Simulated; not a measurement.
# Si3N4 (P6_3/m): O_i (void), q = −1, part 2 of 2

Wanted: the geometry of O_i (void) at charge −1 in Si3N4 (P6_3/m), and the states that it brings. We take a cell of 126 host atoms with 1 O put in.

Plane-wave PAW DFT, PBEsol; relaxation and single points of a defect supercell at fixed charge in a uniform background.

So far. Step 2 (Relaxation, PBEsol): Among the atoms that came to bonding distance: Si52–O127 1.74 Å (from 2.79).

### 3. Single point on the relaxed structure

Level of this step: plane-wave PAW DFT, PBEsol; single point of a charged defect supercell on the structure relaxed with PBEsol; PAW set soft_1.

Defect states can disperse in a cell of this size, so the energy is taken again at a 2×2×2 shifted mesh, on the relaxed structure. This run also reports how far each state near the gap is spread, and the spin density at the nuclei.

The sampling is now a 2×2×2 shifted mesh.

qm1_M1.point/input.yaml reads:

```yaml
crystal:
  checkpoint: "../qm1_M1.relax.run"
  host: checkpoint
total_charge: -1
basis:
  ecutwfc: 420
  xc_grid: 2
hamiltonian:
  xc: pbesol
  pseudopotentials: { kind: paw, paw: { folder: soft_1 }, xc_functional: pbe }
kpoints:
  mp_grid: { grid: [2, 2, 2], shift: [0.5, 0.5, 0.5] }
magnetization:
  spin_polarized: true
  initial_magnetization: 1
  spin_locking: { lock_magnetization: hard }
scf:
  occupations: { method: fermi_dirac, width: 0.01 }
  max_iter: 100
output:
  forces: true
  eigenvalues: true
  charged_corrections:
    epsilon: [4.29, 4.29, 4.37]
    static_epsilon: [8.29, 8.29, 8.25]
    defect_position: [0.0, 1.0, 0.666667]
  eigenstates: { localisation: true }
  populations: true
  efg: {}
checkpoint:
  read: "../qm1_M1.relax.run"
  write: "../qm1_M1.point.run"
  compress: false
  write_wavefunctions: false
  write_every: 100000
```

The run is started by

```
$ dft run input.yaml --threads 4 --pin off --max-ram 15073MiB --backend cpu --events-out ev --progress --plain --runs-dir out
```

Numbers of over 12 decimals in the logs are rounded to 6 here.

Log:

```text
[...]
crystal.checkpoint: the structure is that of <dir>, a `relax` run, at its step 13: its result, under pbesol at a charge of -1 e; 127 atoms read, 0 with a starting moment; crystal.structure_sha256 for this input is
[...]
Crystal: 127 atoms, lattice volume = 1318.628 Å³
Basis set: ecut = 420 eV, 25805 PW (Γ), exchange–correlation on 180×180×120 points (8 copies of the dense FFT grid, shifted against one another)
Bands: 419, of which v1, the nominal top of the filled ones, is band 292 counted from 1 (291 counted from 0)
Symmetry: 1 space group operations
[...]
k-points: 4 of 8 (time reversal used)
[...]
Stability of the state it starts from, as read at its close in the collinear treatment: not read negative (Ritz values of 1 − χ₀K, real part plus size of imaginary part, from 0.99 to 1.1, by its mixing steps under no symmetry); [...]
Starting moments: Σ|m| = 1 μB on 127 of 127 sites; this step starts from the density that it was given
[...]
iter 1 solved again at ethr=1.35e-7 eV; its pass at ethr=3.10e-3 eV (dr2=7.87e-4 eV) is discarded
[...]
SCF iter   4: F=-61511.586401 eV  HF=-61511.586401 eV  |F-HF|=1.26e-8  |Δ(HF+E_count)|=   6.07e-8  Δρ=6.53e-7 (↑6.53e-7 ↓6.51e-7)  dr2=2.71e-8  dr2_m=4.07e-10  M=1.000 μB ∫|m|=1.107 μB  ethr=1.72e-11  ⟨swp⟩=10.1  Hψ=11466  notcnv=0
SCF 1 converged in 4 iterations: F = -61511.586401 eV  dr2 = 2.71e-8
[...]
SCF converged after 4 iterations
Magnetization: 1.0000 μB (292.0000 up, 291.0000 down)
Absolute magnetization: 1.1081 μB (∫|ρ↑−ρ↓|, with the PAW one-centre terms)
[...]
Per-site moments (μB) at R_I (Å): [(-6.359441273807134e-5, 0.714606), (-4.60803967719616e-6, 0.713400), (1.9707904465697582e-5, 0.715451), [... 124 left out ...]
Free energy (F): -61511.586401 eV
[...]
Internal energy: -61511.586401 eV  (E = F + TS)
E sigma→0 (E₀):  -61511.586401 eV
Fermi energy:    9.169468 (↑ 10.569423, ↓ 9.169450) eV
[...]
--- Forces (eV/Å), atoms counted from 1 ---
  atom   1  Si     0.00243317    -0.00145255    -0.00039761
  atom   2  Si     0.00114088    -0.00090338     0.00026027
  [... 40 atoms left out ...]
  atom  43  Si     0.00115802     0.00129462    -0.00006999
  [... 8 atoms left out ...]
  atom  52  Si     0.00273547    -0.00033087    -0.00045333
  [... 4 atoms left out ...]
  atom  57  Si    -0.00602964     0.00218747    -0.00071877
  [... 11 atoms left out ...]
  atom  69  N     -0.00250757     0.00145481     0.00043098
  [... 6 atoms left out ...]
  atom  76  N     -0.00567743    -0.00208373    -0.00014886
  [... 7 atoms left out ...]
  atom  84  N     -0.00217213    -0.00208188     0.00086473
  [... 27 atoms left out ...]
  atom 112  N     -0.00095463    -0.00053754    -0.00080020
  [... 4 atoms left out ...]
  atom 117  N      0.00141093     0.00179121     0.00066004
  [... 3 atoms left out ...]
  atom 121  N      0.00548295    -0.00134293    -0.00125402
  [... 5 atoms left out ...]
  atom 127  O      0.00474464     0.00215615     0.00013997
  max |Σ_I F_I| component: 2.20e-5 eV/Å
--- PAW observables at the nuclei: V_zz in 10²¹ V/m², potentials from the cell's mean, atoms counted from 1 ---
  [... 84 lines on atoms farther from the defect left out ...]
  atom  43  Si V_zz =    -0.521717   η = 0.6389   by run symmetry: allowed
            electrostatic potential = -1359.639673 V   contact ρ = 12820.657244 e/Å³   contact ρ_s (e/Å³): all electrons -0.000356, valence -0.000257
  [... 16 lines on atoms farther from the defect left out ...]
  atom  52  Si V_zz =    -1.481861   η = 0.5454   by run symmetry: allowed
[...]
atom  57  Si V_zz =    +0.536967   η = 0.3031   by run symmetry: allowed
[...]
atom  69  N  V_zz =    -5.239500   η = 0.0457   by run symmetry: allowed
[...]
atom  76  N  V_zz =    -1.736755   η = 0.6042   by run symmetry: allowed
[...]
atom  84  N  V_zz =    -4.628434   η = 0.0764   by run symmetry: allowed
[...]
atom 112  N  V_zz =    -5.190953   η = 0.0432   by run symmetry: allowed
[...]
atom 117  N  V_zz =    -5.027649   η = 0.0514   by run symmetry: allowed
[...]
atom 121  N  V_zz =    -5.019211   η = 0.1552   by run symmetry: allowed
[...]
atom 127  O  V_zz =   +14.934578   η = 0.5547   by run symmetry: allowed
[...]
F Makov-Payne    = n/a  (the rows are of the electrons' constant alone; dft place-levels tells what screens the charge)
[...]
--- Band table (eV; the first three rows and the last of 8) ---
[...]
[... further k-points left out ...]
--- Löwdin populations: 127 sites ---
  site symbol       q [e]    m [muB]
     0     Si      2.6480    -0.0002
     1     Si      2.6484    -0.0000
  [... 40 atoms left out ...]
    42     Si      2.6430     0.0000
  [... 8 atoms left out ...]
    51     Si      2.6493    -0.0182
  [... 4 atoms left out ...]
    56     Si      2.6454    -0.0026
  [... 11 atoms left out ...]
    68      N      5.8954    -0.0003
  [... 6 atoms left out ...]
    75      N      5.7900     0.2548
  [... 7 atoms left out ...]
    83      N      5.8674     0.0633
  [... 27 atoms left out ...]
   111      N      5.8949     0.0007
  [... 4 atoms left out ...]
   116      N      5.8989     0.0002
  [... 3 atoms left out ...]
   120      N      5.8949     0.0011
  [... 5 atoms left out ...]
   126      O      6.6316     0.6834
  spilling = 0.014127 (of n_electrons = 583.000000)
```

Wall time 8.2 min (4 threads of Arm Neoverse V1, shared host); peak memory 9.9 GiB; 32 min of CPU time.

Under PBEsol at a 2×2×2 shifted mesh the largest force component on this structure is 0.01 eV/Å.

From eigenstates.tsv, first k-point; energies on the run's zero. The participation number counts the atoms that a state is spread over, of 127; bands count from 0.

```tsv
spin	band	energy (eV)	occupation	participation	largest share on	share
down	285	7.734	1.00	40.4	N106	0.07
down	286	7.832	1.00	53.6	O127	0.05
down	287	7.862	1.00	48.1	N61	0.05
down	288	7.946	1.00	30.9	O127	0.08
down	289	8.116	1.00	7.2	N62	0.32
down	290	8.499	1.00	2.7	O127	0.58
down	291	9.839	0.00	2.5	O127	0.58
down	292	12.700	0.00	108.2	Si57	0.02
down	293	12.730	0.00	107.8	Si11	0.02
down	294	12.744	0.00	110.6	Si12	0.02
down	295	12.987	0.00	90.7	Si48	0.02
up	286	7.793	1.00	41.2	N21	0.06
up	287	7.853	1.00	50.0	N66	0.05
up	288	7.904	1.00	40.3	N121	0.06
up	289	8.109	1.00	7.0	N62	0.32
up	290	8.206	1.00	4.2	O127	0.44
up	291	8.444	1.00	3.8	O127	0.41
up	292	12.697	0.00	108.1	Si57	0.02
up	293	12.728	0.00	107.6	Si95	0.02
up	294	12.742	0.00	110.4	Si12	0.02
up	295	12.986	0.00	90.8	Si48	0.02
up	296	13.015	0.00	88.7	Si47	0.03
```

Under PBEsol at the first k-point of a 2×2×2 shifted mesh, the highest filled state is spin down, spread over 3 of 127 atoms, and the lowest empty one, 1.34 eV above it, is spin down, spread over 3 of 127 atoms.

Valence electrons by atom (Löwdin), nearest atoms first, with the excess over far atoms of the same element, which can also hold differences between inequivalent host sites (the log counts sites from 0):

```tsv
atom	distance from the centre (Å)	electrons	excess
O127	0.98	6.632	-
Si52	2.49	2.649	0.000
N117	2.52	5.899	-0.007
N69	2.56	5.895	-0.011
N112	2.56	5.895	-0.011
N84	2.57	5.867	-0.039
N121	2.69	5.895	-0.011
Si57	2.76	2.645	-0.004
```

The largest moments in the atoms' spheres: O127 0.54, N76 0.18, N84 0.05, N74 0.01, N116 0.01, Si52 0.00 μB.

Contact couplings A = (2/3) μ0 ge μB gN μN ρs / (2S h), for each element's most abundant magnetic isotope:

```tsv
atom	isotope	distance from the centre (Å)	contact spin density (e/Å³)	A (MHz)
Si52	29Si	2.49	-0.193	25.4
O127	17O	0.98	0.266	-23.9
N76	14N	2.79	0.142	6.8
N84	14N	2.57	0.0860	4.1
Si88	29Si	2.82	-0.0209	2.7
Si46	29Si	3.50	-0.0208	2.7
N121	14N	2.69	-0.0257	-1.2
N79	14N	3.41	-0.0257	-1.2
N74	14N	5.67	0.0222	1.1
N116	14N	5.29	0.0222	1.1
```

From the caveats of place-levels on the PBEsol run of this state at a 2×2×2 shifted mesh, each cut to its opening words:

- charge −1 (1 μB): flagged: stability check not made

### 4. Outcome

```json
{
  "charge": "−1",
  "total moment": "1.00 μB, locked in the input",
  "energy gained in the first finished relaxation of this state as set up": "6.42 eV, from the start as set up",
  "largest displacement from the places given at the start": "0.97 Å",
  "neighbours of O127": "Si 1.74, N 2.16, N 2.54, N 2.54, N 2.55, Si 2.78, Si 2.78 Å",
  "highest filled state at the first k-point": "spin down, spread over 3 of 127 atoms",
  "lowest empty state at the first k-point": "1.34 eV above it, spin down, spread over 3 of 127 atoms",
  "largest moment in an atom's sphere": "0.54 μB on O127",
  "largest contact hyperfine coupling": "25 MHz (29Si, Si52)"
}
```

At charge −1 the cell relaxes by 6.42 eV from its start (a figure that depends in part on that start) in its first finished relaxation; after the last one (PBEsol) atoms stand up to 0.97 Å from the places given at the start; at the first k-point the highest filled state is spread over 3 of 127 atoms and the lowest empty one lies 1.34 eV above it. place-levels (PBEsol) holds charge −1 at 1 μB, and puts (0/−1) at 1.71 eV (no change of the lowest state) and (−1/−2) at 1.37 eV (no change of the lowest state) above the valence top, with a gap of 4.19 eV. The energy fell by 6.425 eV from the randomly displaced start; against the sites as typed, O127 ends farthest off, by 0.97 Å, once the mean shift is taken out. O127 ends 0.98 Å from where it was put, so the defect's name tells the start alone. Against a neutral run at the same places, place-levels reads the difference in charge as narrow (1.47 Å where it is widest against the cell, wide from 1.98 Å); the carrier so read can be that of either run. What this leaves open: the images are only 8.7 Å apart; PBEsol makes the gap too small and tends to spread out bound carriers.

[Logs are printed without paths, hosts, clocks, repeated set-up lines and the standing remarks that a program may print on its own settings, such as how far it seeks lower states.]

[Hosts, paths, dates, database ids (printed as entryN), source tags and the programs' standing remarks are cut or masked in the printed files.]

[A defect's name tells the site on which it was built; relaxed atoms can leave that site.]

[For some hosts the program warned that the k-mesh of the response run may be too coarse for force constants and the static dielectric constant; such warnings are not shown here.]
